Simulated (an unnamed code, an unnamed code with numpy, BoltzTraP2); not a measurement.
# Carriers in ZnS, part 3 of 3

Wanted: the gap, valleys, effective masses and constant-relaxation-time transport of ZnS.

unnamed code; DFT PBEsol, scalar-relativistic, plane waves, PAW.

So far, gap on the ground-state mesh (eV): 1.97 in steps 2, 3 and 5. Also hole density-of-states mass at 300 K (m_e): step 6 (Boltzmann transport at constant relaxation time) 2.14.

The database entry behind the starting cell differs from later determinations by our own check (about 0.1 % short), so it need not match the best structure at ambient conditions.

**7. The same bands in BoltzTraP2 (continued)**

Resolved: 1.6 or more steps of the interpolation mesh to the thermal or Fermi wavevector, and some 400 points in the thermal shell; interpolated between the rows of .condtens and .halltens to the stated doping; x, y and z agree. Transport, by row:

```
T (K)  doping (cm^-3, + holes)  mu - E_VBM (eV)  S x (uV/K)  sigma/tau x (1/(Ω m s))  kappa_e/tau x (W/(m K s))  R_H xyz, B along z (cm³/C)  resolved by the mesh
  300                 -1.00e21             3.14       -12.4                  6.03e19                    4.17e14                    -0.00514                   yes
  300                 -3.00e20             2.66       -13.6                  2.90e19                    1.75e14                     -0.0184                    no
  300                 -1.00e20             2.36       -22.6                  1.25e19                    7.16e13                     -0.0572                    no
  300                 -3.00e19            2.168       -81.3                  3.95e18                    2.86e13                      -0.218                    no
  300                 -1.00e19            2.064      -100.2                  1.60e18                    8.63e12                      -0.597                    no
  300                 -1.00e18            1.967      -269.8                  1.74e17                    8.55e11                       -5.76                    no
  300                  1.00e18           0.1133       601.7                  3.78e16                    1.96e11                        6.18                   yes
  300                  1.00e19           0.0528       403.5                  3.79e17                    1.98e12                       0.618                   yes
  300                  3.00e19           0.0222       309.4                  1.14e18                    6.04e12                       0.206                   yes
  300                  1.00e20          -0.0161       208.4                  3.83e18                    2.13e13                      0.0614                   yes
  300                  3.00e20          -0.0643       128.7                  1.12e19                    7.00e13                      0.0199                    no
  300                  1.00e21          -0.1583        62.2                  3.62e19                    2.51e14                     0.00563                   yes
  550                 -1.00e21            3.123       -33.2                  5.83e19                    9.05e14                    -0.00535                   yes
  550                 -3.00e20            2.655         -27                  2.68e19                    3.38e14                     -0.0199                   yes
  550                 -1.00e20            2.354       -47.4                  1.14e19                    1.43e14                     -0.0623                    no
  550                 -3.00e19            2.154        -100                  4.01e18                    4.78e13                      -0.211                    no
  550                 -1.00e19            2.045      -158.9                  1.46e18                    1.61e13                      -0.628                    no
  550                 -1.00e18            1.907        -343                  1.56e17                    1.51e12                        -6.1                    no
  550                  1.00e18           0.2526       674.7                  3.73e16                    3.67e11                        5.98                   yes
  550                  1.00e19           0.1427       476.6                  3.73e17                    3.69e12                       0.597                   yes
  550                  3.00e19           0.0891       382.5                  1.12e18                    1.11e13                       0.199                   yes
  550                  1.00e20           0.0266       280.9                  3.72e18                    3.77e13                      0.0594                   yes
  550                  3.00e20          -0.0407       192.9                  1.11e19                    1.17e14                      0.0195                   yes
  550                  1.00e21          -0.1479       110.4                  3.59e19                    4.16e14                      0.0056                   yes
  800                 -1.00e21            3.099         -53                  5.87e19                    1.47e15                    -0.00542                   yes
  800                 -3.00e20            2.647       -40.4                  2.61e19                    4.88e14                     -0.0202                   yes
  800                 -1.00e20            2.344       -71.2                  1.11e19                    2.01e14                      -0.063                    no
  800                 -3.00e19            2.135      -132.2                  3.90e18                    6.37e13                      -0.211                    no
  800                 -1.00e19            2.013      -206.1                  1.39e18                    2.15e13                      -0.632                    no
  800                 -1.00e18            1.831      -394.2                  1.45e17                    2.11e12                       -6.24                    no
  800                  1.00e18           0.4074       722.7                  3.65e16                    5.26e11                         5.8                   yes
  800                  1.00e19           0.2481       524.6                  3.65e17                    5.29e12                        0.58                   yes
  800                  3.00e19            0.171       430.3                  1.09e18                    1.59e13                       0.193                   yes
  800                  1.00e20           0.0836         328                  3.64e18                    5.35e13                      0.0577                   yes
  800                  3.00e20          -0.0047       237.4                  1.08e19                    1.64e14                       0.019                   yes
  800                  1.00e21          -0.1299       147.2                  3.53e19                    5.69e14                     0.00553                   yes
```

Where its mesh resolves the carriers it lies within 3 µV/K of the own sums, in the mean over directions.

**8. Transport again, with the gap or the interpolation changed**

A gap that is too small overstates the minority carriers when hot, so the conduction bands are shifted up rigidly.

This step: DFT PBEsol, scalar-relativistic, plane waves, PAW (unnamed code with numpy post-processing).

Numbers from this step:

```yaml
gap_used: 3.85 eV
```

Mean of the diagonal. Table of Seebeck coefficient by n-type doping:

```
n-type doping (cm^-3)  300 K (μV/K)  600 K (μV/K)  900 K (μV/K)
               1.0e17          -459          -553          -610
               1.0e18          -265          -356          -412
               3.0e18             -          -265          -320
               1.0e19          -102          -172          -222
               3.0e19         -54.2          -103          -144
               1.0e20         -26.7         -54.2         -80.4
               3.0e20           -15         -30.6         -46.7
               1.0e21         -13.1             -             -
```

Mean of the diagonal. Table of Seebeck coefficient by p-type doping:

```
p-type doping (cm^-3)  300 K (μV/K)  600 K (μV/K)  900 K (μV/K)
               1.0e17           800           884           937
               1.0e18           602           686           738
               3.0e18           507           592           644
               1.0e19           404           488           540
               3.0e19           310           394           446
               1.0e20           211           292           343
               3.0e20           128           203           252
               1.0e21          64.4           118           160
```

Settings: bands on 22×22×22 points, 2036 star functions (5 a point), sums on 120×120×120; conduction bands shifted by 1.88 eV, to a gap of 3.85 eV (a typed value near the measured gaps).

For p-type 1e18 cm⁻³ at 900 K the Seebeck coefficient goes from 738 to 738 µV/K.

**9. Summary of results**

- gap: 1.972 eV, direct
- valence-band maximum: Γ
- conduction-band minimum: Γ
- electron masses (mₑ): 0.162, 0.162, 0.162
- hole masses along [100], from the top branch down (mₑ): 0.685, 0.685, 0.175
- hole masses along [111], from the top branch down (mₑ): 1.48, 1.48, 0.137
- Seebeck coefficient at 300 K, n-type 1e19 cm⁻³ (x, y, z): -102, -102, -102 µV/K
- Seebeck coefficient at 300 K, p-type 1e19 cm⁻³ (x, y, z): 404, 404, 404 µV/K

ZnS has a direct gap of 1.97 eV at this level, from Γ to Γ, with conductivity masses of 0.16 mₑ (from the curvature) for electrons and 0.74 mₑ (thermal average) for holes. The conduction valley is nearly isotropic. The valence top is 3-fold degenerate, so holes have several branches whose masses depend on direction. At 1e20 cm⁻³ and 300 K the power factor over τ is larger for holes, by a factor of 21; equal relaxation times are assumed, which favours heavy bands. BoltzTraP2 and the finer own interpolation differ by 1 µV/K in the median over 6 shared points, 2 at most. In a two-band k·p picture mₑ/m* = 1 + E_P/E_g, which gives a Kane energy of 10 eV: the mass scales with the gap, so a level that opens the gap makes the electrons heavier. Between 1e17 and 1e18 cm⁻³ the Seebeck coefficient of holes falls by 198 µV/K, the (k/e) ln 10 = 198 µV/K a decade of a non-degenerate gas. Semilocal functionals usually give gaps that are too small, and light masses that are too light along with them. The cell is held at the given size, where this functional leaves a pressure of -2.0 GPa; gaps, masses and elastic constants belong to that cell. Without spin–orbit coupling the valence top is threefold; the coupling would split off one band and change the heavy-hole masses.

Comparison with the measured values:

| quantity | measured | PBEsol |
| --- | --- | --- |
| band gap (direct gap) (eV) | 3.85 | 1.97 (-1.88 eV) |

Measured values from arxiv:0911.5022 (2009).

How well it matches: The band gap is off by -1.88 eV: a clear miss. Local and semilocal functionals usually give gaps below the measured ones. Zero-point and thermal motion shift the measured gap.

Wall times in the study that this comes from, which may hold more runs than are used here (PBEsol, ZnS, 2 atoms), all on 4 threads of Arm Neoverse V1, shared host:

| program | run | k-mesh | cutoff | dense mesh | wall time |
| --- | --- | --- | --- | --- | --- |
| unnamed code | SCF | 10×10×10 | 420 eV | – | 1.1 s |
| unnamed code | SCF, dense-mesh levels and bands, from a saved state | 10×10×10 | 420 eV | 22×22×22 | 4.8 s |
| BoltzTraP2 | BoltzTraP2 interpolation and integration | – | – | 22×22×22 | 5.7 s |

[Launcher and loader lines and one remark on files are left out of these logs.]

[Logs are printed without paths, hosts, clocks, repeated set-up lines and the standing remarks that a program may print on its own settings, such as how far it seeks lower states.]

[Hosts, paths, dates, database ids (printed as entryN), source tags and the programs' standing remarks are cut or masked in the printed files.]
